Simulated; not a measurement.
## Zr_Ta in TaAlO4 (C2/m), charge −1

Aim: the structure, spin and electronic states of Zr_Ta in TaAlO4 (C2/m) with charge −1. The model is a cell of 24 host atoms with 1 Ta taken out and 1 Zr put in.

Method: plane-wave PAW DFT, PBEsol; relaxation and single points of a defect supercell at fixed charge in a uniform background.

### 1. The structure

The cell holds 24 atoms: 3 Ta, 4 Al, 16 O and 1 Zr. Its edges and angles: a = 7.564 Å, b = 6.363 Å, c = 6.452 Å, α = 106.9°, β = 90.0°, γ = 107.3°. It derives from TaAlO4 (space group C2/m). Nearest the centre at fractional (0.553, 0.212, 0.232): Zr14 at 0.00 Å, O21 at 1.81 Å, O7 at 1.89 Å, O18 at 1.96 Å, O6 at 1.96 Å, O23 at 2.15 Å, O20 at 2.26 Å, Al15 at 3.11 Å. The cell carries charge −1.

Structure file:

```xyz
24
Lattice="0.0000 -7.5642 0.0000 -6.0759 1.8910 -0.0020 1.9666 0.0000 -6.1454" Properties=species:S:1:pos:R:3 pbc="T T T"
Ta   -3.2788   -1.8910   -4.7230
Ta   -0.8305    0.0000   -1.4245
Al   -3.2815   -1.8910   -1.1048
Al   -0.8278    0.0000   -5.0427
O    -2.7873    0.0000   -4.9041
O    -1.3220   -1.8910   -1.2433
O    -5.1128   -1.8910   -0.8311
O     1.0035    0.0000   -5.3164
O    -0.6832    0.0000   -3.2272
O    -3.4262   -1.8910   -2.9203
O    -2.9077    0.0000   -0.8752
O    -1.2016   -1.8910   -5.2722
Ta   -3.2788   -5.6731   -4.7230
Zr   -0.8305   -3.7821   -1.4245
Al   -3.2815   -5.6731   -1.1048
Al   -0.8278   -3.7821   -5.0427
O    -2.7873   -3.7821   -4.9041
O    -1.3220   -5.6731   -1.2433
O    -5.1128   -5.6731   -0.8311
O     1.0035   -3.7821   -5.3164
O    -0.6832   -3.7821   -3.2272
O    -3.4262   -5.6731   -2.9203
O    -2.9077   -3.7821   -0.8752
O    -1.2016   -5.6731   -5.2722
```

The host's dielectric constants go in as inputs: principal values (3.66, 3.99, 4.07) for the electrons alone, principal values (9.28, 11.28, 13.87) with the ions, computed on the host (DFPT, PBEsol).

The cell's shortest repeat is 6.4 Å.

### 2. Relaxing the atoms, PBEsol

Each atom starts 0.05 Å or so off its site in a random direction. Forces are taken at one point at (¼, ¼, ¼). The cell holds 1 electron more than the neutral one, with a uniform background that keeps it neutral on the whole.

qm1.relax/input.yaml reads:

```yaml
crystal:
  lattice:
    - [0.0, -3.78208836, 0.0]
    - [-6.07592423, 1.89104418, -0.00203233]
    - [1.96657111, 0.0, -6.14543872]
  atoms:
    - { symbol: Ta, position: [0.8941555, 0.78831099, 0.76828019] }
    - { symbol: Ta, position: [0.1058445, 0.21168901, 0.23171981] }
    - { symbol: Al, position: [0.79910639, 0.59821278, 0.17957943] }
    - { symbol: Al, position: [0.20089361, 0.40178722, 0.82042057] }
    - { symbol: O, position: [0.3584822, 0.7169644, 0.79777671] }
    - { symbol: O, position: [0.6415178, 0.2830356, 0.20222329] }
    - { symbol: O, position: [0.94258383, 0.88516767, 0.13494489] }
    - { symbol: O, position: [0.05741617, 0.11483233, 0.86505511] }
    - { symbol: O, position: [0.14118854, 0.28237708, 0.52503682] }
    - { symbol: O, position: [0.85881146, 0.71762292, 0.47496318] }
    - { symbol: O, position: [0.2623031, 0.5246062, 0.14224571] }
    - { symbol: O, position: [0.7376969, 0.4753938, 0.85775429] }
  supercell: [2, 1, 1]
  defects: [{ substitution: { at: 13, symbol: Zr } }]
total_charge: -1
basis:
  ecutwfc: 420
  xc_grid: 2
hamiltonian:
  xc: pbesol
  pseudopotentials: { kind: paw, paw: { folder: soft_1 }, xc_functional: pbe }
kpoints:
  mp_grid: { grid: [1, 1, 1], shift: [0.25, 0.25, 0.25] }
scf:
  occupations: { method: fixed }
  max_iter: 60
output:
  forces: true
  charged_corrections:
    epsilon: [[3.73, 0.0, 0.13], [0.0, 4.07, 0.0], [0.13, 0.0, 3.92]]
    static_epsilon: [[10.35, 0.0, 1.0], [0.0, 13.87, 0.0], [1.0, 0.0, 10.21]]
relax:
  f_tol: 0.02
  max_steps: 80
  random_displacement: { amplitude: 0.05, seed: 9948 }
checkpoint:
  write: "../qm1.relax.run"
  compress: false
  write_wavefunctions: true
  write_every: 100000
```

On the command line:

```sh
dft run input.yaml --threads 4 --pin off --max-ram 15073MiB --backend cpu --events-out ev --progress --plain --runs-dir out
```

Numbers of over 12 decimals in the logs are rounded to 6 here.

What it wrote:

```text
[... repeated set-up lines and file paths are left out, and long positions are rounded to six places ...]
Engine: dft, aarch64-unknown-linux-gnu
Pseudopotentials: kind: paw
Pseudopotential: Ta, paw, valence charge 13, recommended cutoff 420 eV (normal), soft_1/Ta.paw
Pseudopotential: Al, paw, valence charge 3, recommended cutoff 420 eV (normal), soft_1/Al.paw
Pseudopotential: O, paw, valence charge 6, recommended cutoff 420 eV (normal), soft_1/O.paw
Pseudopotential: Zr, paw, valence charge 12, recommended cutoff 420 eV (normal), soft_1/Zr.paw
Functional definition: PBEsol
  exchange = pbesol_x
  correlation = pbesol_c
Crystal: 24 atoms, lattice volume = 282.471 Å³
Basis set: ecut = 420 eV, 5547 PW (Γ), exchange–correlation on 108×90×90 points (8 copies of the dense FFT grid, shifted against one another)
Bands: 104, of which v1, the nominal top of the filled ones, is band 80 counted from 1 (79 counted from 0)
Symmetry: 1 space group operations
k-points: 1
Non-local potential: Ta, projectors of the file, l = 0: 3, l = 1: 2, l = 2: 2, l = 3: 1
Non-local potential: Al, projectors of the file, l = 0: 2, l = 1: 2, l = 2: 1
Non-local potential: O, projectors of the file, l = 0: 2, l = 1: 2, l = 2: 1
Non-local potential: Zr, projectors of the file, l = 0: 3, l = 1: 2, l = 2: 2, l = 3: 1
PAW form: soft (Blöchl's): semilocal exchange-correlation on the pseudo side does not see the compensation charge
PAW frozen core: Ta, regenerated for the run's functional, and the local potential with it (the file was generated under x = pbe(κ = 0.804, μ = 0.219515), c = pbe(β = 0.066725))
PAW frozen core: Al, regenerated for the run's functional, and the local potential with it (the file was generated under x = pbe(κ = 0.804, μ = 0.219515), c = pbe(β = 0.066725))
PAW frozen core: O, regenerated for the run's functional, and the local potential with it (the file was generated under x = pbe(κ = 0.804, μ = 0.219515), c = pbe(β = 0.066725))
PAW frozen core: Zr, regenerated for the run's functional, and the local potential with it (the file was generated under x = pbe(κ = 0.804, μ = 0.219515), c = pbe(β = 0.066725))
PAW one-centre angular grid: Ta, 590 points (default); XC on 64 Gauss nodes
PAW one-centre angular grid: Al, 110 points (default); XC on 64 Gauss nodes
PAW one-centre angular grid: O, 110 points (default); XC on 64 Gauss nodes
PAW one-centre angular grid: Zr, 590 points (default); XC on 64 Gauss nodes
Initial density: superposition of atomic densities (chi_scale 0.1, normalization cell, long waves kept (reshape's long-wave potential 0.09 eV rms))
Initial wavefunctions: pseudopotential atomic-orbital guess
Functional: x = pbesol(κ = 0.804, μ = 0.123457), c = pbesol(β = 0.046)
SCF iter   1: F=—  HF=-44649.379024 eV  |F-HF|=—  |Δ(HF+E_count)|=         —  Δρ=7.05e-2  dr2=1.82e1  ethr=3.10e-3  ⟨swp⟩=5.0  Hψ=308  notcnv=0  defer=22
preconditioner: auto → Resta (q_TF=auto, 2.482 Å⁻¹)  ε∞=4.5  [insulator: Δε(μ)=4.355 eV  Ē_g=13.273 eV  n_scr=68 (ndim 8)  ℏωp=25.0 eV  f_vac=0.036  ε∞_Penn≈4.5]
SCF iter   2: F=—  HF=-44645.425608 eV  |F-HF|=—  |Δ(HF+E_count)|=    3.95e0  Δρ=3.55e-2  dr2=4.11e0  ethr=3.10e-3  ⟨swp⟩=2.0  Hψ=176  notcnv=0  defer=21
SCF iter   3: F=—  HF=-44644.505131 eV  |F-HF|=—  |Δ(HF+E_count)|=   9.20e-1  Δρ=1.43e-2  dr2=7.51e-1  ethr=2.57e-3  ⟨swp⟩=3.0  Hψ=137  notcnv=0  defer=22
SCF iter   4: F=—  HF=-44644.375148 eV  |F-HF|=—  |Δ(HF+E_count)|=   1.30e-1  Δρ=5.12e-3  dr2=6.80e-2  ethr=4.69e-4  ⟨swp⟩=2.0  Hψ=166  notcnv=0  defer=21
SCF iter   5: F=—  HF=-44644.392613 eV  |F-HF|=—  |Δ(HF+E_count)|=   1.75e-2  Δρ=2.93e-3  dr2=2.28e-2  ethr=4.25e-5  ⟨swp⟩=2.0  Hψ=148  notcnv=0  defer=22
SCF iter   6: F=—  HF=-44644.392850 eV  |F-HF|=—  |Δ(HF+E_count)|=   2.37e-4  Δρ=8.88e-4  dr2=3.69e-3  ethr=1.43e-5  ⟨swp⟩=2.0  Hψ=148  notcnv=0  defer=22
SCF iter   7: F=—  HF=-44644.396120 eV  |F-HF|=—  |Δ(HF+E_count)|=   3.27e-3  Δρ=5.59e-4  dr2=8.66e-4  ethr=2.31e-6  ⟨swp⟩=2.0  Hψ=152  notcnv=0  defer=22
SCF iter   8: F=—  HF=-44644.396559 eV  |F-HF|=—  |Δ(HF+E_count)|=   4.39e-4  Δρ=1.86e-4  dr2=1.07e-4  ethr=5.41e-7  ⟨swp⟩=2.0  Hψ=146  notcnv=0  defer=22
SCF iter   9: F=—  HF=-44644.396695 eV  |F-HF|=—  |Δ(HF+E_count)|=   1.36e-4  Δρ=6.29e-5  dr2=1.43e-5  ethr=6.69e-8  ⟨swp⟩=2.0  Hψ=146  notcnv=0  defer=22
SCF iter  10: F=—  HF=-44644.396729 eV  |F-HF|=—  |Δ(HF+E_count)|=   3.35e-5  Δρ=6.44e-5  dr2=1.05e-5  ethr=6.25e-9  ⟨swp⟩=5.0  Hψ=338  notcnv=0
SCF iter  11: F=-44644.396732 eV  HF=-44644.396731 eV  |F-HF|=8.94e-7  |Δ(HF+E_count)|=   1.96e-6  Δρ=1.56e-5  dr2=9.27e-7  ethr=6.25e-9  ⟨swp⟩=4.0  Hψ=320  notcnv=0
SCF 1 converged in 11 iterations: F = -44644.396732 eV  dr2 = 9.27e-7
  greatest PAW one-centre occupation: 0.999 electrons in one spin orbital (limit 2), on the Ta atom at site 12 (counted from 0), in its partial waves of l = 0
relax step   1: F+E_penalty+E_count = -44644.39673170 eV  Δ(F+E_penalty+E_count) = +0.000e0 eV  max|allowed force component| = 4.408e0 eV/Å  Δτ_max = 0.0000 Å  (11 SCF iters, dr2 threshold 1.00e-5 eV, accepted)
[... the SCF cycles and remarks between the steps are left out from here to the last step ...]
relax step   2: F+E_penalty+E_count = -44645.35712584 eV  Δ(F+E_penalty+E_count) = -9.604e-1 eV  max|allowed force component| = 1.159e0 eV/Å  Δτ_max = 0.0877 Å  (7 SCF iters, dr2 threshold 1.00e-4 eV, accepted)
relax step   3: F+E_penalty+E_count = -44645.48265037 eV  Δ(F+E_penalty+E_count) = -1.255e-1 eV  max|allowed force component| = 7.863e-1 eV/Å  Δτ_max = 0.1020 Å  (6 SCF iters, dr2 threshold 8.39e-5 eV, accepted)
relax step   4: F+E_penalty+E_count = -44645.56288095 eV  Δ(F+E_penalty+E_count) = -8.023e-2 eV  max|allowed force component| = 1.461e-1 eV/Å  Δτ_max = 0.0614 Å  (6 SCF iters, dr2 threshold 4.27e-5 eV, accepted)
relax step   5: F+E_penalty+E_count = -44645.56598702 eV  Δ(F+E_penalty+E_count) = -3.106e-3 eV  max|allowed force component| = 6.228e-2 eV/Å  Δτ_max = 0.0083 Å  (5 SCF iters, dr2 threshold 1.33e-6 eV, accepted)
relax step   6: F+E_penalty+E_count = -44645.56532610 eV  Δ(F+E_penalty+E_count) = +6.609e-4 eV  max|allowed force component| = 5.461e-2 eV/Å  Δτ_max = 0.0237 Å  (7 SCF iters, rejected (line search))
SCF iter   1: F=—  HF=-44645.567310 eV  |F-HF|=—  |Δ(HF+E_count)|=         —  Δρ=8.44e-4  dr2=1.07e-3  ethr=6.67e-6  ⟨swp⟩=5.0  Hψ=221  notcnv=0  defer=22
SCF iter   2: F=—  HF=-44645.567098 eV  |F-HF|=—  |Δ(HF+E_count)|=   2.12e-4  Δρ=4.48e-4  dr2=3.16e-4  ethr=6.71e-7  ⟨swp⟩=1.0  Hψ=112  notcnv=0  defer=22
SCF iter   3: F=—  HF=-44645.567051 eV  |F-HF|=—  |Δ(HF+E_count)|=   4.62e-5  Δρ=1.26e-4  dr2=3.57e-5  ethr=1.97e-7  ⟨swp⟩=2.0  Hψ=156  notcnv=0  defer=15
SCF iter   4: F=—  HF=-44645.566576 eV  |F-HF|=—  |Δ(HF+E_count)|=   4.75e-4  Δρ=3.97e-5  dr2=3.52e-6  ethr=2.23e-8  ⟨swp⟩=2.0  Hψ=151  notcnv=0  defer=15
SCF iter   5: F=—  HF=-44645.566576 eV  |F-HF|=—  |Δ(HF+E_count)|=   2.02e-7  Δρ=1.11e-5  dr2=3.36e-7  ethr=2.20e-9  ⟨swp⟩=2.0  Hψ=129  notcnv=0  defer=15
SCF iter   6: F=—  HF=-44645.566576 eV  |F-HF|=—  |Δ(HF+E_count)|=   1.27e-7  Δρ=8.46e-6  dr2=1.75e-7  ethr=6.25e-11  ⟨swp⟩=5.0  Hψ=334  notcnv=0
SCF iter   7: F=-44645.566576 eV  HF=-44645.566576 eV  |F-HF|=9.52e-9  |Δ(HF+E_count)|=   7.95e-9  Δρ=1.65e-6  dr2=7.82e-9  ethr=6.25e-11  ⟨swp⟩=4.0  Hψ=319  notcnv=0
SCF 7 converged in 7 iterations: F = -44645.566576 eV  dr2 = 7.82e-9
relax step   7: F+E_penalty+E_count = -44645.56657649 eV  Δ(F+E_penalty+E_count) = -5.895e-4 eV  max|allowed force component| = 1.644e-2 eV/Å  Δτ_max = 0.0055 Å  (7 SCF iters, accepted)
NSCF: frozen V_eff on 1 k-points
the band table was solved once a step of the walk had ended and its energy, with any forces and stress, was formed, with the checks that follow a solve (581 applications of the Hamiltonian). They found nothing against the state; [...]
SCF converged after 7 iterations
Free energy (F): -44645.566576 eV
Harris-Foulkes:  -44645.566576 eV  (|F-HF|=9.52e-9)
Internal energy: -44645.566576 eV  (E = F + TS)
E sigma→0 (E₀):  -44645.566576 eV
Fermi energy:    6.597919 eV
--- Per-component energies (eV) ---
  E_band       = -973.292823
  E_kinetic    = 4320.527824
  E_local      = -10771.738131  (includes V_loc(G=0)·N_el)
  E_nonlocal   = 938.369339
  E_hartree    = 4068.987957
  E_xc         = -2406.266908
  E_vxc        = -2471.679188  (∫ρ·V_xc dr)
  E_paw        = -31800.667290  (= ΣΔE_a)
  E_vpaw       = -1126.761223  (= ΣTr[D̂ρ^β])
  E_aug_tail   = 0.012689  (compensation charges beyond the density's cutoff)
  E_ewald      = -8996.240079
  E_core_change = 1.448022  (= ΣΔE_core)
  E_smearing   = -0.000000  (= −TS)
  E_closure    = -0.000000  (closes the sum)
  E_deformation_potential = -16.140748  (in the stress; not in F)
  Σ components = -44645.566576   (vs F -44645.566576, Δ=0.00e0)
--- Forces (eV/Å), atoms counted from 1 ---
  atom   1  Ta     0.01569235     0.00354240     0.01164867
  atom   2  Ta     0.00092581     0.00134334     0.00404119
  atom   3  Al     0.00405187     0.00416635    -0.00107192
  atom   4  Al    -0.00281248    -0.00197839     0.00266271
  atom   5  O     -0.00530223     0.00744363    -0.00029347
  atom   6  O      0.00397198    -0.00993356    -0.00085498
  atom   7  O     -0.00079710     0.00076167     0.00215929
  atom   8  O     -0.00029510    -0.00348096     0.00286682
  atom   9  O     -0.00121743     0.00144258     0.00200154
  atom  10  O      0.00309023    -0.00074164    -0.01018909
  atom  11  O      0.00208348     0.01295984    -0.00377797
  atom  12  O     -0.01268593    -0.01148856     0.00735869
  atom  13  Ta    -0.00073806    -0.00326753    -0.00172700
  atom  14  Zr     0.00161879     0.01004240     0.00040925
  atom  15  Al    -0.00313112    -0.00003958     0.00230627
  atom  16  Al     0.01643941    -0.00567660    -0.00291089
  atom  17  O     -0.00240782     0.00924132    -0.00117069
  atom  18  O     -0.00200013    -0.01542704    -0.00088154
  atom  19  O      0.00136377     0.00096001    -0.00719813
  atom  20  O     -0.00717279    -0.00367461    -0.00681618
  atom  21  O     -0.00784107     0.00415810     0.00062374
  atom  22  O     -0.00105795    -0.00361371    -0.00079877
  atom  23  O     -0.00111689     0.00297288     0.00250501
  atom  24  O     -0.00065156     0.00029178    -0.00087937
  max |Σ_I F_I| component: 1.32e-5 eV/Å
--- Charged-cell corrections in eV (Makov–Payne, q = -1.000 e, ε = [[10.350, 0.000, 1.000], [0.000, 13.870, 0.000], [1.000, 0.000, 10.210]]) ---
  F (periodic)     = -44645.566576  (uncorrected; the corrections below are reported, never added to it)
  E_corr1          = +0.277432  (monopole, q²α_M/2ε̄L, of the cell on which ε is isotropic)
  F Makov-Payne    = -44645.289144  (F + E_corr1; no measured alignment; for a localised charge, not one spread in a band: unchecked)
  no potential alignment in this run, which stands beside a crystal: run the host's input off dft write-host-input, and read the two finished runs by dft place-levels (neither reads a slab, a wire or a sheet, whose cell leaves a vacuum)
--- Band table (eV) ---
  k-point 0: bands = ["-60.4954", "-60.2988", "-60.2559", "-39.7566", [... 96 left out ...] "15.8317", "16.0260", "16.2769", "16.8068"]
--- Relaxed structure (7 steps of the walk, 6 accepted, 0 SCFs on fresh bases) ---
  F+E_penalty+E_count = -44645.56657649 eV   max|allowed force component| = 1.644e-2 eV/Å
  atoms:
    - { symbol: Ta, position: [0.446664, 0.787988, 0.773569] }
    - { symbol: Ta, position: [0.054190, 0.213702, 0.231518] }
    - { symbol: Al, position: [0.400860, 0.596689, 0.180257] }
    - { symbol: Al, position: [0.101070, 0.402297, 0.820757] }
    - { symbol: O, position: [0.177155, 0.716464, 0.793987] }
    - { symbol: O, position: [0.315517, 0.288734, 0.199494] }
    - { symbol: O, position: [0.467802, 0.868697, 0.123552] }
    - { symbol: O, position: [0.025766, 0.114129, 0.862590] }
    - { symbol: O, position: [0.068191, 0.280881, 0.525950] }
    - { symbol: O, position: [0.431048, 0.715023, 0.476832] }
    - { symbol: O, position: [0.132631, 0.529699, 0.141281] }
    - { symbol: O, position: [0.364768, 0.467391, 0.852776] }
    - { symbol: Ta, position: [0.945113, 0.787114, 0.768296] }
    - { symbol: Zr, position: [0.553623, 0.210425, 0.238139] }
    - { symbol: Al, position: [0.899168, 0.597535, 0.177915] }
    - { symbol: Al, position: [0.598405, 0.400997, 0.825563] }
    - { symbol: O, position: [0.681271, 0.722960, 0.801194] }
    - { symbol: O, position: [0.830659, 0.289346, 0.198072] }
    - { symbol: O, position: [0.976018, 0.885024, 0.133655] }
    - { symbol: O, position: [0.524085, 0.110647, 0.860405] }
    - { symbol: O, position: [0.575122, 0.286781, 0.540828] }
    - { symbol: O, position: [0.928432, 0.720313, 0.474289] }
    - { symbol: O, position: [0.634410, 0.532434, 0.137274] }
    - { symbol: O, position: [0.870430, 0.476392, 0.857160] }
```

Wall time 10 s (4 threads of Arm Neoverse V1, shared host); peak memory 0.57 GiB.

Relaxation path:

```
step  energy less that of the first step (eV)  largest force component (eV/Å)
   1                                   0.0000                          4.4077
   2                                  -0.9604                          1.1588
   3                                  -1.0859                          0.7863
   4                                  -1.1661                          0.1461
   5                                  -1.1693                          0.0623
   6                                  -1.1686                          0.0546
   7                                  -1.1698                          0.0164
```

Relaxation step 6 was tried and not accepted.

The atoms that moved most (Å, from the sites as typed, ahead of the random displacement):

```
atom      dx      dy      dz  length
  O7   0.078  -0.004   0.069   0.104
 O21   0.005  -0.025  -0.098   0.102
 O18  -0.046  -0.062   0.024   0.081
  O6  -0.039   0.051   0.016   0.066
 O23  -0.057  -0.009   0.029   0.064
 O12   0.040   0.016   0.029   0.052
Zr14   0.021  -0.007  -0.041   0.046
 O20   0.017   0.028   0.027   0.043
```

Final coordinates:

```xyz
24
Lattice="0.0000 -7.5642 0.0000 -6.0759 1.8910 -0.0020 1.9666 0.0000 -6.1454" Properties=species:S:1:pos:R:3 pbc="T T T"
Ta   -3.2665   -1.8885   -4.7555
Ta   -0.8431   -0.0058   -1.4232
Al   -3.2709   -1.9038   -1.1090
Al   -0.8302   -0.0037   -5.0447
O    -2.7917    0.0148   -4.8809
O    -1.3620   -1.8406   -1.2266
O    -5.0352   -1.8958   -0.7610
O     1.0029    0.0209   -5.3012
O    -0.6723    0.0153   -3.2328
O    -3.4067   -1.9084   -2.9318
O    -2.9406   -0.0016   -0.8693
O    -1.1628   -1.8753   -5.2416
Ta   -3.2715   -5.6605   -4.7231
Zr   -0.8102   -3.7898   -1.4639
Al   -3.2807   -5.6715   -1.0946
Al   -0.8129   -3.7681   -5.0743
O    -2.8170   -3.7861   -4.9252
O    -1.3685   -5.7361   -1.2178
O    -5.1145   -5.7092   -0.8232
O     1.0198   -3.7550   -5.2878
O    -0.6789   -3.8080   -3.3242
O    -3.4438   -5.6607   -2.9162
O    -2.9651   -3.7919   -0.8447
O    -1.2089   -5.6832   -5.2686
```

The largest force component ends at 0.0164 eV/Å, within the tolerance of 0.02 eV/Å. The energy fell by 1.17 eV, counted from the randomly displaced start.

Neighbours of Zr14 at the end:

```
atom  distance (Å)
 O21         1.865
  O7         1.981
  O6         2.040
 O18         2.040
 O23         2.242
 O20         2.326
 Al3         3.121
Al15         3.127
```

[end of part 1 of 2]

[Logs are printed without paths, hosts, clocks, repeated set-up lines and the standing remarks that a program may print on its own settings, such as how far it seeks lower states.]

[Hosts, paths, dates, database ids (printed as entryN), source tags and the programs' standing remarks are cut or masked in the printed files.]

[A defect's name tells the site on which it was built; relaxed atoms can leave that site.]

[For some hosts the program warned that the k-mesh of the response run may be too coarse for force constants and the static dielectric constant; such warnings are not shown here.]
